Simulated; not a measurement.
**O_i (6-fold void) in SiO2 (P3_221), charge 0**

One charge state (0) of a self-interstitial in SiO2 (P3_221), run in a cell of 72 host atoms with 1 O put in.

Program: an electronic-structure code. Level of theory: plane-wave PAW DFT, PBEsol, HSE06 and PBE0; relaxation and single points of a defect supercell. Results are calculated unless marked as measured.

### 1. Starting point

The cell holds 73 atoms: 24 Si and 49 O. Cell: a = 9.896 Å, b = 9.896 Å, c = 10.882 Å, α = 90.0°, β = 90.0°, γ = 120.0°. It derives from SiO2 (space group P3_221). Nearest the centre at fractional (0.463, 0.174, 0.405): O73 at 0.00 Å, O9 at 2.18 Å, Si3 at 2.19 Å, O17 at 2.19 Å, O40 at 2.19 Å, O23 at 2.19 Å, O7 at 2.37 Å, O43 at 2.63 Å.

Structure file:

```xyz
73
Lattice="9.8965 0.0000 0.0000 -4.9482 8.5706 0.0000 0.0000 0.0000 10.8825" Properties=species:S:1:pos:R:3 pbc="T T T"
Si   -1.1635    2.0152    1.8137
Si    1.3106    2.2701    0.0000
Si    2.3270    0.0000    3.6275
O    -1.0939    3.1405    2.9817
O     0.7926    3.6624    4.7954
O     0.3013    1.7677    1.1679
O     1.3802    1.1448    4.2733
O     2.7754    2.5176    0.6458
O     3.2668    0.6229    2.4595
Si   -1.1635    2.0152    7.2550
Si    1.3106    2.2701    5.4412
Si    2.3270    0.0000    9.0687
O    -1.0939    3.1405    8.4229
O     0.7926    3.6624   10.2367
O     0.3013    1.7677    6.6092
O     1.3802    1.1448    9.7145
O     2.7754    2.5176    6.0870
O     3.2668    0.6229    7.9008
Si   -3.6376    6.3005    1.8137
Si   -1.1635    6.5554    0.0000
Si   -0.1471    4.2853    3.6275
O    -3.5680    7.4258    2.9817
O    -1.6815    7.9477    4.7954
O    -2.1728    6.0530    1.1679
O    -1.0939    5.4301    4.2733
O     0.3013    6.8029    0.6458
O     0.7926    4.9082    2.4595
Si   -3.6376    6.3005    7.2550
Si   -1.1635    6.5554    5.4412
Si   -0.1471    4.2853    9.0687
O    -3.5680    7.4258    8.4229
O    -1.6815    7.9477   10.2367
O    -2.1728    6.0530    6.6092
O    -1.0939    5.4301    9.7145
O     0.3013    6.8029    6.0870
O     0.7926    4.9082    7.9008
Si    3.7848    2.0152    1.8137
Si    6.2589    2.2701    0.0000
Si    7.2752    0.0000    3.6275
O     3.8543    3.1405    2.9817
O     5.7409    3.6624    4.7954
O     5.2495    1.7677    1.1679
O     6.3284    1.1448    4.2733
O     7.7236    2.5176    0.6458
O     8.2150    0.6229    2.4595
Si    3.7848    2.0152    7.2550
Si    6.2589    2.2701    5.4412
Si    7.2752    0.0000    9.0687
O     3.8543    3.1405    8.4229
O     5.7409    3.6624   10.2367
O     5.2495    1.7677    6.6092
O     6.3284    1.1448    9.7145
O     7.7236    2.5176    6.0870
O     8.2150    0.6229    7.9008
Si    1.3106    6.3005    1.8137
Si    3.7848    6.5554    0.0000
Si    4.8011    4.2853    3.6275
O     1.3802    7.4258    2.9817
O     3.2668    7.9477    4.7954
O     2.7754    6.0530    1.1679
O     3.8543    5.4301    4.2733
O     5.2495    6.8029    0.6458
O     5.7409    4.9082    2.4595
Si    1.3106    6.3005    7.2550
Si    3.7848    6.5554    5.4412
Si    4.8011    4.2853    9.0687
O     1.3802    7.4258    8.4229
O     3.2668    7.9477   10.2367
O     2.7754    6.0530    6.6092
O     3.8543    5.4301    9.7145
O     5.2495    6.8029    6.0870
O     5.7409    4.9082    7.9008
O     3.7237    1.4855    4.4089
```

The host's dielectric constants go in as inputs: (2.49, 2.49, 2.52) for the electrons alone, (4.63, 4.63, 4.85) with the ions, from a response run on this crystal (DFPT, PBEsol) at that run's own cell.

The cell's shortest repeat is 9.9 Å.

### 2. Relaxing the atoms, PBEsol

Each atom starts 0.05 Å or so off its site in a random direction. Forces are taken at one point at (¼, ¼, ¼).

q0.relax/input.yaml

```yaml
crystal:
  lattice:
    - [4.94823701, 0.0, 0.0]
    - [-2.4741185, 4.28529895, 0.0]
    - [0.0, 0.0, 5.44124108]
  atoms:
    - { symbol: Si, position: [0.0, 0.470263, 0.333333] }
    - { symbol: Si, position: [0.529737, 0.529737, 0.0] }
    - { symbol: Si, position: [0.470263, 0.0, 0.666667] }
    - { symbol: O, position: [0.145358, 0.732865, 0.547981] }
    - { symbol: O, position: [0.587508, 0.854642, 0.881314] }
    - { symbol: O, position: [0.267135, 0.412492, 0.214648] }
    - { symbol: O, position: [0.412492, 0.267135, 0.785352] }
    - { symbol: O, position: [0.854642, 0.587508, 0.118686] }
    - { symbol: O, position: [0.732865, 0.145358, 0.452019] }
  supercell: [2, 2, 2]
  defects:
    - { interstitial: { symbol: O, position: [0.462931, 0.173328, 0.405135] } }
basis:
  ecutwfc: 420
  xc_grid: 2
hamiltonian:
  xc: pbesol
  pseudopotentials: { kind: paw, paw: { folder: soft_1 }, xc_functional: pbe }
kpoints:
  mp_grid: { grid: [1, 1, 1], shift: [0.25, 0.25, 0.25] }
scf:
  occupations: { method: fixed }
  max_iter: 80
output:
  forces: true
  charged_corrections:
    epsilon: [2.49, 2.49, 2.52]
    static_epsilon: [4.63, 4.63, 4.85]
    defect_position: [0.463281, 0.173531, 0.405135]
relax:
  f_tol: 0.02
  max_steps: 60
  random_displacement: { amplitude: 0.05, seed: 2745 }
checkpoint:
  write: "../q0.relax.run"
  compress: false
  write_wavefunctions: true
  write_every: 100000
```

On the command line:

```
dft run input.yaml --threads 8 --pin off --max-ram 18841MiB --backend cpu --events-out ev --progress --plain --runs-dir out
```

Numbers of over 12 decimals in the logs are rounded to 6 here.

Output:

```text
[... repeated set-up lines and file paths are left out, and long positions are rounded to six places ...]
Engine: dft, aarch64-unknown-linux-gnu
Pseudopotentials: kind: paw
Pseudopotential: Si, paw, valence charge 4, recommended cutoff 420 eV (normal), soft_1/Si.paw
Pseudopotential: O, paw, valence charge 6, recommended cutoff 420 eV (normal), soft_1/O.paw
Functional definition: PBEsol
  exchange = pbesol_x
  correlation = pbesol_c
Crystal: 73 atoms, lattice volume = 923.038 Å³
Basis set: ecut = 420 eV, 18049 PW (Γ), exchange–correlation on 144×144×150 points (8 copies of the dense FFT grid, shifted against one another)
Bands: 268, of which v1, the nominal top of the filled ones, is band 195 counted from 1 (194 counted from 0)
Symmetry: 1 space group operations
k-points: 1
Non-local potential: Si, projectors of the file, l = 0: 2, l = 1: 2, l = 2: 1
Non-local potential: O, projectors of the file, l = 0: 2, l = 1: 2, l = 2: 1
PAW form: soft (Blöchl's): semilocal exchange-correlation on the pseudo side does not see the compensation charge
PAW frozen core: Si, regenerated for the run's functional, and the local potential with it (the file was generated under x = pbe(κ = 0.804, μ = 0.219515), c = pbe(β = 0.066725))
PAW frozen core: O, regenerated for the run's functional, and the local potential with it (the file was generated under x = pbe(κ = 0.804, μ = 0.219515), c = pbe(β = 0.066725))
PAW one-centre angular grid: Si, 110 points (default); XC on 64 Gauss nodes
PAW one-centre angular grid: O, 110 points (default); XC on 64 Gauss nodes
Initial density: superposition of atomic densities (chi_scale 0.1, normalization cell, long waves kept (reshape's long-wave potential 0.20 eV rms))
Initial wavefunctions: pseudopotential atomic-orbital guess
Functional: x = pbesol(κ = 0.804, μ = 0.123457), c = pbesol(β = 0.046)
SCF iter   1: F=—  HF=-42505.375478 eV  |F-HF|=—  |Δ(HF+E_count)|=         —  Δρ=1.27e-1  dr2=1.31e2  ethr=3.10e-3  ⟨swp⟩=5.0  Hψ=872  notcnv=0  defer=68
preconditioner: auto → Resta (q_TF=auto, 2.363 Å⁻¹)  ε∞=2.8  [insulator: Δε(μ)=0.041 eV  Ē_g=17.747 eV  n_scr=212 (ndim 8)  ℏωp=24.1 eV  f_vac=0.006  ε∞_Penn≈2.8]
SCF iter   2: F=—  HF=-42470.915367 eV  |F-HF|=—  |Δ(HF+E_count)|=    3.45e1  Δρ=5.56e-2  dr2=1.19e1  ethr=3.10e-3  ⟨swp⟩=4.0  Hψ=625  notcnv=0  defer=71
SCF iter   3: F=—  HF=-42470.221962 eV  |F-HF|=—  |Δ(HF+E_count)|=   6.93e-1  Δρ=3.63e-2  dr2=6.34e0  ethr=3.04e-3  ⟨swp⟩=3.0  Hψ=426  notcnv=0  defer=71
SCF iter   4: F=—  HF=-42469.662257 eV  |F-HF|=—  |Δ(HF+E_count)|=   5.60e-1  Δρ=3.28e-2  dr2=4.67e0  ethr=1.63e-3  ⟨swp⟩=2.0  Hψ=425  notcnv=0  defer=71
SCF iter   5: F=—  HF=-42469.335826 eV  |F-HF|=—  |Δ(HF+E_count)|=   3.26e-1  Δρ=2.23e-2  dr2=1.53e0  ethr=1.20e-3  ⟨swp⟩=3.0  Hψ=349  notcnv=0  defer=70
SCF iter   6: F=—  HF=-42469.340670 eV  |F-HF|=—  |Δ(HF+E_count)|=   4.84e-3  Δρ=2.07e-2  dr2=1.39e0  ethr=3.93e-4  ⟨swp⟩=2.0  Hψ=277  notcnv=0  defer=70
SCF iter   7: F=—  HF=-42469.253195 eV  |F-HF|=—  |Δ(HF+E_count)|=   8.75e-2  Δρ=2.33e-2  dr2=1.63e0  ethr=3.56e-4  ⟨swp⟩=2.0  Hψ=203  notcnv=0  defer=68
SCF iter   8: F=—  HF=-42469.289715 eV  |F-HF|=—  |Δ(HF+E_count)|=   3.65e-2  Δρ=1.92e-2  dr2=1.13e0  ethr=3.56e-4  ⟨swp⟩=2.0  Hψ=277  notcnv=0  defer=68
SCF iter   9: F=—  HF=-42469.277874 eV  |F-HF|=—  |Δ(HF+E_count)|=   1.18e-2  Δρ=1.86e-2  dr2=1.04e0  ethr=2.90e-4  ⟨swp⟩=1.0  Hψ=200  notcnv=0  defer=68
SCF iter  10: F=—  HF=-42469.291516 eV  |F-HF|=—  |Δ(HF+E_count)|=   1.36e-2  Δρ=2.47e-2  dr2=1.81e0  ethr=2.67e-4  ⟨swp⟩=2.0  Hψ=201  notcnv=0  defer=68
SCF iter  11: F=—  HF=-42469.275032 eV  |F-HF|=—  |Δ(HF+E_count)|=   1.65e-2  Δρ=2.51e-2  dr2=2.08e0  ethr=2.67e-4  ⟨swp⟩=1.0  Hψ=200  notcnv=0  defer=68
SCF iter  12: F=—  HF=-42469.302614 eV  |F-HF|=—  |Δ(HF+E_count)|=   2.76e-2  Δρ=1.85e-2  dr2=1.13e0  ethr=2.67e-4  ⟨swp⟩=1.0  Hψ=200  notcnv=0  defer=68
SCF iter  13: F=—  HF=-42469.293014 eV  |F-HF|=—  |Δ(HF+E_count)|=   9.60e-3  Δρ=1.81e-2  dr2=1.11e0  ethr=2.67e-4  ⟨swp⟩=1.0  Hψ=200  notcnv=0  defer=68
SCF iter  14: F=—  HF=-42469.273880 eV  |F-HF|=—  |Δ(HF+E_count)|=   1.91e-2  Δρ=2.09e-2  dr2=1.12e0  ethr=2.67e-4  ⟨swp⟩=1.0  Hψ=200  notcnv=0  defer=68
SCF iter  15: F=—  HF=-42469.271733 eV  |F-HF|=—  |Δ(HF+E_count)|=   2.15e-3  Δρ=1.70e-2  dr2=9.74e-1  ethr=2.67e-4  ⟨swp⟩=1.0  Hψ=200  notcnv=0  defer=68
SCF iter  16: F=—  HF=-42469.269426 eV  |F-HF|=—  |Δ(HF+E_count)|=   2.31e-3  Δρ=1.97e-2  dr2=1.33e0  ethr=2.50e-4  ⟨swp⟩=1.0  Hψ=200  notcnv=0  defer=68
SCF iter  17: F=—  HF=-42469.270831 eV  |F-HF|=—  |Δ(HF+E_count)|=   1.40e-3  Δρ=1.65e-2  dr2=9.29e-1  ethr=2.50e-4  ⟨swp⟩=1.0  Hψ=200  notcnv=0  defer=68
SCF iter  18: F=—  HF=-42469.270364 eV  |F-HF|=—  |Δ(HF+E_count)|=   4.67e-4  Δρ=2.27e-2  dr2=1.76e0  ethr=2.38e-4  ⟨swp⟩=1.0  Hψ=200  notcnv=0  defer=68
SCF iter  19: F=—  HF=-42469.270235 eV  |F-HF|=—  |Δ(HF+E_count)|=   1.29e-4  Δρ=1.61e-2  dr2=8.79e-1  ethr=2.38e-4  ⟨swp⟩=1.0  Hψ=200  notcnv=0  defer=68
SCF iter  20: F=—  HF=-42469.268593 eV  |F-HF|=—  |Δ(HF+E_count)|=   1.64e-3  Δρ=8.85e-3  dr2=2.07e-1  ethr=2.25e-4  ⟨swp⟩=1.0  Hψ=200  notcnv=0  defer=68
SCF iter  21: F=—  HF=-42469.268470 eV  |F-HF|=—  |Δ(HF+E_count)|=   1.22e-4  Δρ=4.47e-3  dr2=6.77e-2  ethr=5.32e-5  ⟨swp⟩=1.0  Hψ=200  notcnv=0  defer=68
SCF iter  22: F=—  HF=-42469.268524 eV  |F-HF|=—  |Δ(HF+E_count)|=   5.34e-5  Δρ=6.98e-3  dr2=1.47e-1  ethr=1.74e-5  ⟨swp⟩=1.0  Hψ=200  notcnv=0  defer=68
SCF iter  23: F=—  HF=-42469.268598 eV  |F-HF|=—  |Δ(HF+E_count)|=   7.40e-5  Δρ=8.59e-3  dr2=2.52e-1  ethr=1.74e-5  ⟨swp⟩=1.0  Hψ=200  notcnv=0  defer=68
SCF iter  24: F=—  HF=-42469.268484 eV  |F-HF|=—  |Δ(HF+E_count)|=   1.14e-4  Δρ=5.60e-3  dr2=1.07e-1  ethr=1.74e-5  ⟨swp⟩=1.0  Hψ=200  notcnv=0  defer=68
SCF iter  25: F=—  HF=-42469.268418 eV  |F-HF|=—  |Δ(HF+E_count)|=   6.59e-5  Δρ=1.75e-3  dr2=1.04e-2  ethr=1.74e-5  ⟨swp⟩=1.0  Hψ=200  notcnv=0  defer=68
SCF iter  26: F=—  HF=-42469.268412 eV  |F-HF|=—  |Δ(HF+E_count)|=   5.79e-6  Δρ=8.18e-4  dr2=2.28e-3  ethr=2.66e-6  ⟨swp⟩=1.0  Hψ=200  notcnv=0  defer=68
SCF iter  27: F=—  HF=-42469.267522 eV  |F-HF|=—  |Δ(HF+E_count)|=   8.90e-4  Δρ=1.31e-4  dr2=4.57e-5  ethr=5.85e-7  ⟨swp⟩=1.0  Hψ=200  notcnv=0  defer=68
SCF iter  28: F=—  HF=-42469.267522 eV  |F-HF|=—  |Δ(HF+E_count)|=   1.66e-7  Δρ=3.68e-4  dr2=3.51e-4  ethr=1.17e-8  ⟨swp⟩=1.0  Hψ=200  notcnv=0  defer=68
SCF iter  29: F=—  HF=-42469.267522 eV  |F-HF|=—  |Δ(HF+E_count)|=   7.72e-8  Δρ=3.08e-4  dr2=2.78e-4  ethr=1.17e-8  ⟨swp⟩=1.0  Hψ=200  notcnv=0  defer=68
[...]
relax step  10: F+E_penalty+E_count = -42474.08657575 eV  Δ(F+E_penalty+E_count) = -9.434e-3 eV  max|allowed force component| = 3.239e-1 eV/Å  Δτ_max = 0.0832 Å  (6 SCF iters, dr2 threshold 1.80e-5 eV, accepted)
relax step  11: F+E_penalty+E_count = -42474.10208035 eV  Δ(F+E_penalty+E_count) = -1.550e-2 eV  max|allowed force component| = 1.319e-1 eV/Å  Δτ_max = 0.0255 Å  (5 SCF iters, dr2 threshold 4.64e-5 eV, accepted)
relax step  12: F+E_penalty+E_count = -42474.10781721 eV  Δ(F+E_penalty+E_count) = -5.737e-3 eV  max|allowed force component| = 2.564e-1 eV/Å  Δτ_max = 0.0625 Å  (7 SCF iters, dr2 threshold 2.89e-6 eV, accepted)
relax step  13: F+E_penalty+E_count = -42474.11802607 eV  Δ(F+E_penalty+E_count) = -1.021e-2 eV  max|allowed force component| = 2.061e-1 eV/Å  Δτ_max = 0.0675 Å  (6 SCF iters, dr2 threshold 1.09e-5 eV, accepted)
relax step  14: F+E_penalty+E_count = -42474.15659426 eV  Δ(F+E_penalty+E_count) = -3.857e-2 eV  max|allowed force component| = 4.205e-1 eV/Å  Δτ_max = 0.1368 Å  (7 SCF iters, dr2 threshold 2.74e-5 eV, accepted)
relax step  15: F+E_penalty+E_count = -42474.26938909 eV  Δ(F+E_penalty+E_count) = -1.128e-1 eV  max|allowed force component| = 5.912e-1 eV/Å  Δτ_max = 0.1927 Å  (6 SCF iters, dr2 threshold 1.00e-4 eV, accepted)
relax step  16: F+E_penalty+E_count = -42474.37857744 eV  Δ(F+E_penalty+E_count) = -1.092e-1 eV  max|allowed force component| = 5.984e-1 eV/Å  Δτ_max = 0.1942 Å  (6 SCF iters, dr2 threshold 1.00e-4 eV, accepted)
relax step  17: F+E_penalty+E_count = -42474.64481504 eV  Δ(F+E_penalty+E_count) = -2.662e-1 eV  max|allowed force component| = 4.462e-1 eV/Å  Δτ_max = 0.2000 Å  (6 SCF iters, dr2 threshold 1.00e-4 eV, accepted)
relax step  18: F+E_penalty+E_count = -42474.74847098 eV  Δ(F+E_penalty+E_count) = -1.037e-1 eV  max|allowed force component| = 5.490e-1 eV/Å  Δτ_max = 0.2000 Å  (6 SCF iters, dr2 threshold 1.00e-4 eV, accepted)
relax step  19: F+E_penalty+E_count = -42474.92688564 eV  Δ(F+E_penalty+E_count) = -1.784e-1 eV  max|allowed force component| = 1.086e0 eV/Å  Δτ_max = 0.2000 Å  (6 SCF iters, dr2 threshold 1.00e-4 eV, accepted)
relax step  20: F+E_penalty+E_count = -42475.03471203 eV  Δ(F+E_penalty+E_count) = -1.078e-1 eV  max|allowed force component| = 1.783e0 eV/Å  Δτ_max = 0.1946 Å  (6 SCF iters, dr2 threshold 1.00e-4 eV, accepted)
relax step  21: F+E_penalty+E_count = -42475.28746318 eV  Δ(F+E_penalty+E_count) = -2.528e-1 eV  max|allowed force component| = 7.184e-1 eV/Å  Δτ_max = 0.2000 Å  (7 SCF iters, dr2 threshold 1.00e-4 eV, accepted)
relax step  22: F+E_penalty+E_count = -42475.33421893 eV  Δ(F+E_penalty+E_count) = -4.676e-2 eV  max|allowed force component| = 3.892e-1 eV/Å  Δτ_max = 0.1377 Å  (6 SCF iters, dr2 threshold 8.38e-5 eV, accepted)
relax step  23: F+E_penalty+E_count = -42475.34112933 eV  Δ(F+E_penalty+E_count) = -6.910e-3 eV  max|allowed force component| = 1.558e-1 eV/Å  Δτ_max = 0.0433 Å  (6 SCF iters, dr2 threshold 2.46e-5 eV, accepted)
relax step  24: F+E_penalty+E_count = -42475.34430112 eV  Δ(F+E_penalty+E_count) = -3.172e-3 eV  max|allowed force component| = 4.013e-2 eV/Å  Δτ_max = 0.0201 Å  (6 SCF iters, dr2 threshold 3.89e-6 eV, accepted)
SCF iter   1: F=—  HF=-42475.345825 eV  |F-HF|=—  |Δ(HF+E_count)|=         —  Δρ=4.21e-4  dr2=7.15e-4  ethr=2.17e-6  ⟨swp⟩=5.0  Hψ=534  notcnv=0  defer=71
SCF iter   2: F=—  HF=-42475.345652 eV  |F-HF|=—  |Δ(HF+E_count)|=   1.73e-4  Δρ=2.23e-4  dr2=2.13e-4  ethr=1.83e-7  ⟨swp⟩=2.0  Hψ=423  notcnv=0  defer=69
SCF iter   3: F=—  HF=-42475.345604 eV  |F-HF|=—  |Δ(HF+E_count)|=   4.79e-5  Δρ=5.80e-5  dr2=2.22e-5  ethr=5.45e-8  ⟨swp⟩=2.0  Hψ=397  notcnv=0  defer=66
SCF iter   4: F=—  HF=-42475.344596 eV  |F-HF|=—  |Δ(HF+E_count)|=   1.01e-3  Δρ=1.71e-5  dr2=1.83e-6  ethr=5.70e-9  ⟨swp⟩=3.0  Hψ=398  notcnv=0  defer=66
SCF iter   5: F=—  HF=-42475.344596 eV  |F-HF|=—  |Δ(HF+E_count)|=   3.00e-7  Δρ=1.31e-5  dr2=1.21e-6  ethr=4.69e-10  ⟨swp⟩=3.0  Hψ=399  notcnv=0  defer=66
SCF iter   6: F=-42475.344596 eV  HF=-42475.344596 eV  |F-HF|=4.98e-9  |Δ(HF+E_count)|=   1.98e-7  Δρ=2.52e-6  dr2=5.65e-8  ethr=2.56e-11  ⟨swp⟩=4.0  Hψ=1062  notcnv=0
SCF 25 converged in 6 iterations: F = -42475.344596 eV  dr2 = 5.65e-8
relax step  25: F+E_penalty+E_count = -42475.34459578 eV  Δ(F+E_penalty+E_count) = -2.947e-4 eV  max|allowed force component| = 1.041e-2 eV/Å  Δτ_max = 0.0059 Å  (6 SCF iters, accepted)
NSCF: frozen V_eff on 1 k-points
the band table was solved once a step of the walk had ended and its energy, with any forces and stress, was formed, with the checks that follow a solve (1456 applications of the Hamiltonian). They found nothing against the state; [...]
SCF converged after 6 iterations
Free energy (F): -42475.344596 eV
Harris-Foulkes:  -42475.344596 eV  (|F-HF|=4.98e-9)
Internal energy: -42475.344596 eV  (E = F + TS)
E sigma→0 (E₀):  -42475.344596 eV
Fermi energy:    3.147652 eV
--- Per-component energies (eV) ---
  E_band       = -1730.193681
  E_kinetic    = 9460.178774
  E_local      = -23789.935926  (includes V_loc(G=0)·N_el)
  E_nonlocal   = 3113.518483
  E_hartree    = 8668.442647
  E_xc         = -4830.414735
  E_vxc        = -5623.892887  (∫ρ·V_xc dr)
  E_paw        = -19690.234759  (= ΣΔE_a)
  E_vpaw       = -2226.988970  (= ΣTr[D̂ρ^β])
  E_aug_tail   = 0.040737  (compensation charges beyond the density's cutoff)
  E_ewald      = -15409.426383
  E_core_change = 2.486565  (= ΣΔE_core)
  E_smearing   = -0.000000  (= −TS)
  E_closure    = -0.000000  (closes the sum)
  Σ components = -42475.344596   (vs F -42475.344596, Δ=0.00e0)
--- Forces (eV/Å), atoms counted from 1 ---
  atom   1  Si     0.00155205     0.00124034     0.00132549
  atom   2  Si     0.00092466     0.00008080     0.00077440
  atom   3  Si     0.00152771     0.00014470     0.00062842
  [... 3 atoms left out ...]
  atom   7  O     -0.00084294    -0.00352101    -0.00343846
  [... 1 atom left out ...]
  atom   9  O      0.00109713     0.00135654    -0.00110933
  [... 7 atoms left out ...]
  atom  17  O     -0.00058191    -0.00517556    -0.00176974
  [... 5 atoms left out ...]
  atom  23  O     -0.00011245     0.00043174     0.00145632
  [... 13 atoms left out ...]
  atom  37  Si     0.00093888     0.00136385     0.00002863
  [... 2 atoms left out ...]
  atom  40  O      0.00004331    -0.00046642     0.00205542
  [... 2 atoms left out ...]
  atom  43  O      0.00029925    -0.00048535    -0.00138117
  [... 7 atoms left out ...]
  atom  51  O      0.00135751    -0.00012055     0.00196360
  [... 21 atoms left out ...]
  atom  73  O     -0.00219901     0.00173431     0.00504569
  max |Σ_I F_I| component: 1.46e-4 eV/Å
--- Band table (eV) ---
  k-point 0: bands = ["-18.4073", "-16.7540", "-16.6149", "-16.5705", [... 260 left out ...] "14.0370", "14.1137", "14.1393", "14.1883"]
--- Relaxed structure (25 steps of the walk, 25 accepted, 0 SCFs on fresh bases) ---
  F+E_penalty+E_count = -42475.34459578 eV   max|allowed force component| = 1.041e-2 eV/Å
  atoms:
    - { symbol: Si, position: [0.003314, 0.231737, 0.165183] }
    - { symbol: Si, position: [0.267190, 0.264078, -0.002795] }
    - { symbol: Si, position: [0.228974, -0.003323, 0.324821] }
    [... 3 atoms left out ...]
    - { symbol: O, position: [0.182232, 0.125211, 0.370527] }
    [... 1 atom left out ...]
    - { symbol: O, position: [0.365594, 0.069648, 0.221285] }
    [... 7 atoms left out ...]
    - { symbol: O, position: [0.483401, 0.359943, 0.609853] }
    [... 5 atoms left out ...]
    - { symbol: O, position: [0.285410, 0.929959, 0.438465] }
    [... 13 atoms left out ...]
    - { symbol: Si, position: [0.501186, 0.231415, 0.161411] }
    [... 2 atoms left out ...]
    - { symbol: O, position: [0.572896, 0.362766, 0.267937] }
    [... 2 atoms left out ...]
    - { symbol: O, position: [0.705082, 0.128578, 0.392725] }
    [... 7 atoms left out ...]
    - { symbol: O, position: [0.640193, 0.201950, 0.611605] }
    [... 21 atoms left out ...]
    - { symbol: O, position: [0.415252, 0.261009, 0.500980] }
```

Run time: 2.6 min. Hardware: 8 threads of Arm Neoverse V2, shared host; peak memory 1.6 GiB; 19 min of CPU time.

The steps of the relaxation (22 of 25):

| step | energy less that of the first step (eV) | largest force component (eV/Å) |
| --- | --- | --- |
| 1 | 0.0000 | 4.0471 |
| 2 | -1.8945 | 2.5160 |
| 3 | -3.3929 | 1.0480 |
| 4 | -4.0997 | 1.6049 |
| 6 | -4.6422 | 0.3570 |
| 7 | -4.7078 | 0.2474 |
| 8 | -4.7831 | 0.3032 |
| 9 | -4.8096 | 0.2016 |
| 10 | -4.8191 | 0.3239 |
| 11 | -4.8346 | 0.1319 |
| 12 | -4.8403 | 0.2564 |
| 14 | -4.8891 | 0.4205 |
| 15 | -5.0019 | 0.5912 |
| 16 | -5.1111 | 0.5984 |
| 17 | -5.3773 | 0.4462 |
| 18 | -5.4810 | 0.5490 |
| 19 | -5.6594 | 1.0861 |
| 20 | -5.7672 | 1.7828 |
| 22 | -6.0667 | 0.3892 |
| 23 | -6.0736 | 0.1558 |
| 24 | -6.0768 | 0.0401 |
| 25 | -6.0771 | 0.0104 |

The atoms that moved most (Å, from the sites as typed, ahead of the random displacement, the mean shift of all atoms taken out):

| atom | dx | dy | dz | length |
| --- | --- | --- | --- | --- |
| O73 | -0.911 | 0.748 | 1.051 | 1.579 |
| O17 | 0.222 | 0.564 | 0.558 | 0.823 |
| O49 | 0.303 | -0.199 | 0.378 | 0.524 |
| O7 | -0.201 | -0.075 | -0.233 | 0.317 |
| Si46 | 0.187 | 0.016 | 0.228 | 0.295 |
| O50 | 0.206 | 0.136 | 0.148 | 0.288 |
| Si11 | -0.132 | -0.089 | -0.224 | 0.275 |
| Si66 | 0.146 | 0.009 | 0.135 | 0.199 |

The largest force component ends at 0.0104 eV/Å, within the tolerance of 0.02 eV/Å. The energy fell by 6.08 eV, counted from the randomly displaced start.

Neighbours of O73 at the end:

| atom | distance (Å) |
| --- | --- |
| O17 | 1.469 |
| Si11 | 1.653 |
| Si46 | 2.340 |
| O7 | 2.458 |
| O5 | 2.660 |
| O15 | 2.737 |
| O51 | 2.837 |
| O40 | 2.882 |
| O23 | 2.939 |

Among the bonds that opened: O17–Si11 1.62 to 2.48 Å.

Among the atoms that came to bonding distance: Si11–O73 1.65 Å (from 2.74); O17–O73 1.47 Å (from 2.19).

(Continued in part 2 of 3.)

[Logs are printed without paths, hosts, clocks, repeated set-up lines and the standing remarks that a program may print on its own settings, such as how far it seeks lower states.]

[Hosts, paths, dates, database ids (printed as entryN), source tags and the programs' standing remarks are cut or masked in the printed files.]

[A defect's name tells the site on which it was built; relaxed atoms can leave that site.]

[For some hosts the program warned that the k-mesh of the response run may be too coarse for force constants and the static dielectric constant; such warnings are not shown here.]
